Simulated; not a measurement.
## V_Si (−1) in a 192-atom cell of SiC (P6_3mc)

How does the lattice of SiC (P6_3mc) respond to V_Si at charge −1, and which states lie at the filling edge? The model is a cell of 192 host atoms with 1 Si taken out.

Program: an electronic-structure code. Level of theory: plane-wave PAW DFT, PBEsol and HSE06; relaxation and single points of a defect supercell at fixed charge in a uniform background. Results are calculated unless marked as measured.

Most raw output is cut from this account.

In doubt: a hybrid run on one k-point (steps 6, 7), which bears on gaps, levels and energies.

## (1) Set-up

The cell holds 191 atoms: 95 Si and 96 C. Cell: a = 12.315 Å, b = 12.315 Å, c = 15.108 Å, α = 90.0°, β = 90.0°, γ = 120.0°. It derives from SiC (space group P6_3mc). Nearest the centre at fractional (0.500, 0.500, 0.500): C83 at 1.89 Å, C130 at 1.89 Å, C71 at 1.89 Å, C127 at 1.89 Å, Si65 at 3.08 Å, Si113 at 3.08 Å, Si136 at 3.08 Å, Si77 at 3.08 Å. The cell carries charge −1.

Screening for the image-charge correction: ε∞ = (7.09, 7.09, 7.35), ε0 = (10.42, 10.42, 10.95), computed on the host (DFPT, PBEsol).

The cell's shortest repeat is 12.3 Å.

Spin is on, and the cell's moment is fixed at 3 μB.

## (2) Geometry, PBEsol

Random displacements of about 0.04 Å break the site symmetry at the start, so that the relaxation can reach a distorted minimum if there is one. Forces are taken at one point at (¼, ¼, ¼). The cell holds 1 electron more than the neutral one, with a uniform background that keeps it neutral on the whole. The moment is locked at 3 μB to get this spin state; other moments, where tried, are runs of their own.

qm1_M3.relax/input.yaml reads:

```yaml
crystal:
  lattice:
    - [3.07885012, 0.0, 0.0]
    - [-1.53942506, 2.66636242, 0.0]
    - [0.0, 0.0, 15.10824742]
  atoms:
    - { symbol: Si, position: [0.333333, 0.666667, 0.832997] }
    - { symbol: Si, position: [0.666667, 0.333333, 0.332997] }
    - { symbol: Si, position: [0.666667, 0.333333, 0.666503] }
    - { symbol: Si, position: [0.333333, 0.666667, 0.166503] }
    - { symbol: Si, position: [0.0, 0.0, 0.499716] }
    - { symbol: Si, position: [0.0, 0.0, 0.999716] }
    - { symbol: C, position: [0.0, 0.0, 0.874371] }
    - { symbol: C, position: [0.0, 0.0, 0.374371] }
    - { symbol: C, position: [0.333333, 0.666667, 0.708005] }
    - { symbol: C, position: [0.666667, 0.333333, 0.208005] }
    - { symbol: C, position: [0.666667, 0.333333, 0.54151] }
    - { symbol: C, position: [0.333333, 0.666667, 0.04151] }
  supercell: [4, 4, 1]
  defects: [{ vacancy: 124 }]
total_charge: -1
basis:
  ecutwfc: 420
  xc_grid: 2
hamiltonian:
  xc: pbesol
  pseudopotentials: { kind: paw, paw: { folder: soft_1 }, xc_functional: pbe }
kpoints:
  mp_grid: { grid: [1, 1, 1], shift: [0.25, 0.25, 0.25] }
magnetization:
  spin_polarized: true
  initial_magnetization: 3
  spin_locking: { lock_magnetization: hard }
scf:
  occupations: { method: fixed }
  max_iter: 80
output:
  forces: true
  charged_corrections:
    epsilon: [7.09, 7.09, 7.35]
    static_epsilon: [10.42, 10.42, 10.95]
    defect_position: [0.5, 0.5, 0.499716]
relax:
  f_tol: 0.02
  max_steps: 60
  random_displacement: { amplitude: 0.04, seed: 576 }
checkpoint:
  write: "../qm1_M3.relax.run"
  compress: false
  write_wavefunctions: true
  write_every: 100000
```

Command:

```bash
$ dft run input.yaml --threads 32 --pin off --max-ram 84787MiB --backend cuda --events-out ev --progress --plain --runs-dir out --max-vram 78GiB
```

The job ended after 10 s (1 × NVIDIA GB200 with 32 threads of Arm Neoverse V2, shared host; peak memory 3.2 GiB).

Step by step:

```tsv
step	energy less that of the first step (eV)	largest force component (eV/Å)
1	0.0000	1.9864
2	-3.2168	1.1496
3	-4.2963	0.0807
4	-4.2997	0.0264
5	-4.3000	0.0029
```

The atoms that moved most (Å, from the sites as typed, ahead of the random displacement, the mean shift of all atoms taken out):

```tsv
atom	dx	dy	dz	length
C130	0.114	0.065	0.045	0.139
C71	0.001	-0.131	0.045	0.139
C83	-0.108	0.062	0.042	0.132
C127	-0.003	0.002	-0.132	0.132
Si62	-0.002	0.006	0.025	0.026
Si122	-0.006	-0.002	0.025	0.026
Si74	0.002	-0.001	0.026	0.026
Si113	-0.004	0.021	-0.005	0.022
```

The largest force component ends at 0.0029 eV/Å, within the tolerance of 0.02 eV/Å. The energy fell by 4.30 eV, counted from the randomly displaced start.

The atoms nearest to the centre after the run:

```tsv
atom	distance (Å)
C83	2.016
C71	2.023
C130	2.027
C127	2.027
Si77	3.058
Si113	3.058
Si62	3.059
Si65	3.059
Si75	3.060
Si136	3.061
Si74	3.061
Si172	3.061
Si63	3.062
Si122	3.062
Si123	3.064
Si184	3.065
```

## (3) Single point on the relaxed structure

The energy is taken again at the zone centre alone, on the same structure.

The sampling is now the zone centre alone.

qm1_M3.gamma/input.yaml reads:

```yaml
crystal:
  checkpoint: "../qm1_M3.relax.run"
  host: checkpoint
total_charge: -1
basis:
  ecutwfc: 420
  xc_grid: 2
hamiltonian:
  xc: pbesol
  pseudopotentials: { kind: paw, paw: { folder: soft_1 }, xc_functional: pbe }
kpoints:
  mp_grid: { grid: [1, 1, 1] }
magnetization:
  spin_polarized: true
  initial_magnetization: 3
  spin_locking: { lock_magnetization: hard }
scf:
  occupations: { method: fixed }
  max_iter: 80
output:
  forces: true
  charged_corrections:
    epsilon: [7.09, 7.09, 7.35]
    static_epsilon: [10.42, 10.42, 10.95]
    defect_position: [0.5, 0.5, 0.499716]
  eigenvalues: true
checkpoint:
  read: "../qm1_M3.relax.run"
  write: "../qm1_M3.gamma.run"
  compress: false
  write_wavefunctions: false
  write_every: 100000
```

It took 3 s on 1 × NVIDIA GB200 with 32 threads; peak memory 1.5 GiB.

Under PBEsol at the zone centre alone the largest force component on this structure is 0.23 eV/Å, so it isn't at rest in these settings. Filled and empty levels lie 0.63 eV apart.

The largest moments in the atoms' spheres: C130 0.32, C71 0.32, C127 0.32, C83 0.32, C178 0.03, C59 0.03 μB.

## (4) Single point on the relaxed structure

This run also reports how far each state near the gap is spread, and the spin density at the nuclei.

The sampling is now one point at (¼, ¼, ¼).

qm1_M3.quarter/input.yaml, as its differences from qm1_M3.gamma/input.yaml of step 3:

```diff
@@ -11,3 +11,3 @@
 kpoints:
-  mp_grid: { grid: [1, 1, 1] }
+  mp_grid: { grid: [1, 1, 1], shift: [0.25, 0.25, 0.25] }
 magnetization:
@@ -26,5 +26,7 @@
   eigenvalues: true
+  eigenstates: { localisation: true }
+  efg: {}
 checkpoint:
   read: "../qm1_M3.relax.run"
-  write: "../qm1_M3.gamma.run"
+  write: "../qm1_M3.quarter.run"
   compress: false
```

The job ended after 7 s (1 × NVIDIA GB200 with 32 threads; peak memory 2.7 GiB).

From eigenstates.tsv, first k-point; energies on the run's zero. The participation number counts the atoms that a state is spread over, of 191; bands count from 0.

```tsv
spin	band	energy (eV)	occupation	participation	largest share on	share
down	375	8.914	1.00	122.7	C11	0.02
down	376	8.985	1.00	130.3	C7	0.01
down	377	9.005	1.00	134.3	C116	0.02
down	378	9.094	1.00	126.6	C117	0.02
down	379	9.109	1.00	125.8	C187	0.02
down	380	9.286	1.00	17.6	C127	0.12
down	381	10.486	0.00	8.1	C71	0.23
down	382	10.667	0.00	6.0	C127	0.38
down	383	10.755	0.00	7.1	C83	0.32
down	384	11.777	0.00	129.3	Si183	0.01
down	385	11.821	0.00	165.0	Si4	0.01
up	378	8.990	1.00	130.0	C104	0.02
up	379	9.075	1.00	124.0	C11	0.02
up	380	9.089	1.00	132.5	C20	0.01
up	381	9.533	1.00	8.7	C130	0.23
up	382	9.759	1.00	6.6	C127	0.36
up	383	9.844	1.00	7.6	C83	0.32
up	384	11.767	0.00	130.8	Si183	0.01
up	385	11.808	0.00	166.9	Si40	0.01
up	386	11.974	0.00	170.9	Si158	0.01
up	387	11.982	0.00	175.9	Si147	0.01
up	388	12.021	0.00	119.9	Si146	0.02
```

Under PBEsol at one point at (¼, ¼, ¼), the highest filled state is spin up, spread over 8 of 191 atoms, and the lowest empty one, 0.64 eV above it, is spin down, spread over 8 of 191 atoms.

The largest moments in the atoms' spheres: C130 0.32, C71 0.32, C127 0.31, C83 0.31, C59 0.03, C178 0.03 μB.

Isotropic hyperfine couplings from the contact spin densities (Fermi contact term with core polarisation, no dipolar part), the largest:

```tsv
atom	isotope	distance from the centre (Å)	contact spin density (e/Å³)	A (MHz)
C127	13C	2.03	0.709	39.4
C71	13C	2.02	0.701	38.9
C130	13C	2.03	0.700	38.9
C83	13C	2.02	0.698	38.8
C11	13C	4.74	0.131	7.3
C190	13C	4.75	0.131	7.3
Si74	29Si	3.06	-0.154	6.8
Si62	29Si	3.06	-0.154	6.7
Si123	29Si	3.06	-0.153	6.7
Si63	29Si	3.06	-0.153	6.7
```

## (5) Single point

Defect states can disperse in a cell of this size, so the energy is taken again at a 2×2×2 shifted mesh, on the relaxed structure.

The sampling is now a 2×2×2 shifted mesh.

qm1_M3.mesh/input.yaml, as its differences from qm1_M3.quarter/input.yaml of step 4:

```diff
@@ -11,3 +11,3 @@
 kpoints:
-  mp_grid: { grid: [1, 1, 1], shift: [0.25, 0.25, 0.25] }
+  mp_grid: { grid: [2, 2, 2], shift: [0.5, 0.5, 0.5] }
 magnetization:
@@ -26,7 +26,5 @@
   eigenvalues: true
-  eigenstates: { localisation: true }
-  efg: {}
 checkpoint:
   read: "../qm1_M3.relax.run"
-  write: "../qm1_M3.quarter.run"
+  write: "../qm1_M3.mesh.run"
   compress: false
```

It took 6.2 s on 1 × NVIDIA GB200 with 32 threads; peak memory 2 GiB.

Under PBEsol at a 2×2×2 shifted mesh the largest force component on this structure is 0.07 eV/Å. Filled and empty levels lie 0.60 eV apart.

The largest moments in the atoms' spheres: C130 0.32, C71 0.32, C127 0.32, C83 0.32, C178 0.03, C59 0.03 μB.

## (6) Single point on the relaxed structure, HSE06

Exact exchange opens the gap and lessens the self-interaction that spreads bound carriers; this run is a single point, since a relaxation would cost many times more. This run also reports how far each state near the gap is spread, and the spin density at the nuclei.

The sampling is now the zone centre alone.

qm1_M3.hyb/input.yaml reads:

```yaml
crystal:
  checkpoint: "../qm1_M3.relax.run"
  host: checkpoint
total_charge: -1
basis:
  ecutwfc: 420
  xc_grid: 2
hamiltonian:
  xc: hse06
  pseudopotentials: { kind: paw, paw: { folder: soft_1 } }
kpoints:
  mp_grid: { grid: [1, 1, 1] }
magnetization:
  spin_polarized: true
  initial_magnetization: 3
  spin_locking: { lock_magnetization: hard }
scf:
  occupations: { method: fixed }
  max_iter: 80
output:
  forces: true
  charged_corrections:
    epsilon: [7.09, 7.09, 7.35]
    static_epsilon: [10.42, 10.42, 10.95]
    defect_position: [0.5, 0.5, 0.499716]
  eigenvalues: true
  eigenstates: { localisation: true }
  efg: {}
checkpoint:
  read: "../qm1_M3.relax.run"
  write: "../qm1_M3.hyb.run"
  compress: false
  write_wavefunctions: false
  write_every: 100000
```

It took 32 s on 1 × NVIDIA GB200 with 32 threads; peak memory 3.2 GiB; 4.3 min of CPU time.

Under HSE06 at the zone centre alone the largest force component on this structure is 0.29 eV/Å, so it isn't at rest in these settings.

Under HSE06 at the zone centre alone, the highest filled state is spin up, spread over 8 of 191 atoms, and the lowest empty one, 2.00 eV above it, is spin down, spread over 7 of 191 atoms.

The largest moments in the atoms' spheres: C127 0.36, C130 0.35, C71 0.35, C83 0.35, C178 0.03, C59 0.03 μB.

Isotropic hyperfine couplings from the contact spin densities (Fermi contact term with core polarisation, no dipolar part), the largest:

```tsv
atom	isotope	distance from the centre (Å)	contact spin density (e/Å³)	A (MHz)
C127	13C	2.03	0.899	49.9
C83	13C	2.02	0.854	47.4
C71	13C	2.02	0.833	46.2
C130	13C	2.03	0.832	46.2
Si172	29Si	3.06	-0.229	10.0
```

## (7) Single point

Exact exchange opens the gap and lessens the self-interaction that spreads bound carriers; this run is a single point, since a relaxation would cost many times more.

The sampling is now one point at (¼, ¼, ¼).

qm1_M3.hybq/input.yaml, as its differences from qm1_M3.hyb/input.yaml of step 6:

```diff
@@ -11,3 +11,3 @@
 kpoints:
-  mp_grid: { grid: [1, 1, 1] }
+  mp_grid: { grid: [1, 1, 1], shift: [0.25, 0.25, 0.25] }
 magnetization:
@@ -26,7 +26,5 @@
   eigenvalues: true
-  eigenstates: { localisation: true }
-  efg: {}
 checkpoint:
   read: "../qm1_M3.relax.run"
-  write: "../qm1_M3.hyb.run"
+  write: "../qm1_M3.hybq.run"
   compress: false
```

Wall time 50 s (1 × NVIDIA GB200 with 32 threads); peak memory 6.5 GiB; 4 min of CPU time.

Under HSE06 at one point at (¼, ¼, ¼) the largest force component on this structure is 0.09 eV/Å. Filled and empty levels lie 1.83 eV apart, against 0.64 eV under PBEsol at the same k-points.

The largest moments in the atoms' spheres: C130 0.36, C71 0.35, C127 0.35, C83 0.34, C59 0.03, C178 0.03 μB.

From the caveats of place-levels on the HSE06 run of this state at one point at (¼, ¼, ¼), each cut to its opening words:

- charge −1 (3 μB): how wide its charge is, is not read beside other atoms or cores, and a band state would take no correction
- charge −1 (3 μB): flagged: stability check not made

## (8) What came out

```json
{"charge": "−1", "total moment": "3.00 μB, locked in the input", "energy gained in the first finished relaxation of this state as set up": "4.30 eV, from the randomly displaced start", "largest displacement from the ideal sites (PBEsol)": "0.14 Å", "atoms nearest to the centre (PBEsol)": "C 2.02, C 2.02, C 2.03, C 2.03, Si 3.06, Si 3.06, Si 3.06, Si 3.06, Si 3.06, Si 3.06, Si 3.06, Si 3.06, Si 3.06, Si 3.06 Å", "correction by place-levels, image charge and alignment (HSE06)": "0.26 eV", "largest moment in an atom's sphere (PBEsol, zone centre alone)": "0.32 μB on C130, 2.0 Å from the centre; 3 others come within a tenth of that", "highest filled state at the first k-point (PBEsol, one point at (¼, ¼, ¼))": "spin up, spread over 8 of 191 atoms", "lowest empty state at the first k-point (PBEsol, one point at (¼, ¼, ¼))": "0.64 eV above it, spin down, spread over 8 of 191 atoms", "largest moment in an atom's sphere (PBEsol, one point at (¼, ¼, ¼))": "0.32 μB on C130, 2.0 Å from the centre; 3 others come within a tenth of that", "largest contact hyperfine coupling (PBEsol, one point at (¼, ¼, ¼))": "39 MHz (13C, C127)", "largest moment in an atom's sphere (PBEsol, 2×2×2 shifted mesh)": "0.32 μB on C130, 2.0 Å from the centre; 3 others come within a tenth of that", "highest filled state at the first k-point (HSE06, zone centre alone)": "spin up, spread over 8 of 191 atoms", "lowest empty state at the first k-point (HSE06, zone centre alone)": "2.00 eV above it, spin down, spread over 7 of 191 atoms", "largest moment in an atom's sphere (HSE06, zone centre alone)": "0.36 μB on C127, 2.0 Å from the centre; 3 others come within a tenth of that", "largest moment in an atom's sphere (HSE06, one point at (¼, ¼, ¼))": "0.36 μB on C130, 2.0 Å from the centre; 3 others come within a tenth of that"}
```

What this shows: At charge −1 the cell relaxes by 4.30 eV from its start (a figure that depends in part on that start) in its first finished relaxation; after the last one (PBEsol) atoms stand up to 0.14 Å from the ideal sites; at the first k-point (PBEsol, one point at (¼, ¼, ¼)) the highest filled state is spread over 8 of 191 atoms and the lowest empty one lies 0.64 eV above it. place-levels (HSE06) holds charge −1 at 3 μB, and puts (0/−1) at 1.26 eV above the valence top, with a gap of 2.90 eV. The energy fell by 4.300 eV from the randomly displaced start; against the sites as typed, C130 ends farthest off, by 0.14 Å, once the mean shift is taken out. Under PBEsol at the zone centre alone the largest force component on this structure is 0.23 eV/Å, so it isn't at rest in these settings. Under HSE06 at the zone centre alone the largest force component on this structure is 0.29 eV/Å, so it isn't at rest in these settings. Limits (PBEsol results): one k-point off the zone centre stands for the whole zone; PBEsol makes the gap too small and tends to spread out bound carriers.

[Logs are printed without paths, hosts, clocks, repeated set-up lines and the standing remarks that a program may print on its own settings, such as how far it seeks lower states.]

[Hosts, paths, dates, database ids (printed as entryN), source tags and the programs' standing remarks are cut or masked in the printed files.]

[A defect's name tells the site on which it was built; relaxed atoms can leave that site.]

[For some hosts the program warned that the k-mesh of the response run may be too coarse for force constants and the static dielectric constant; such warnings are not shown here.]
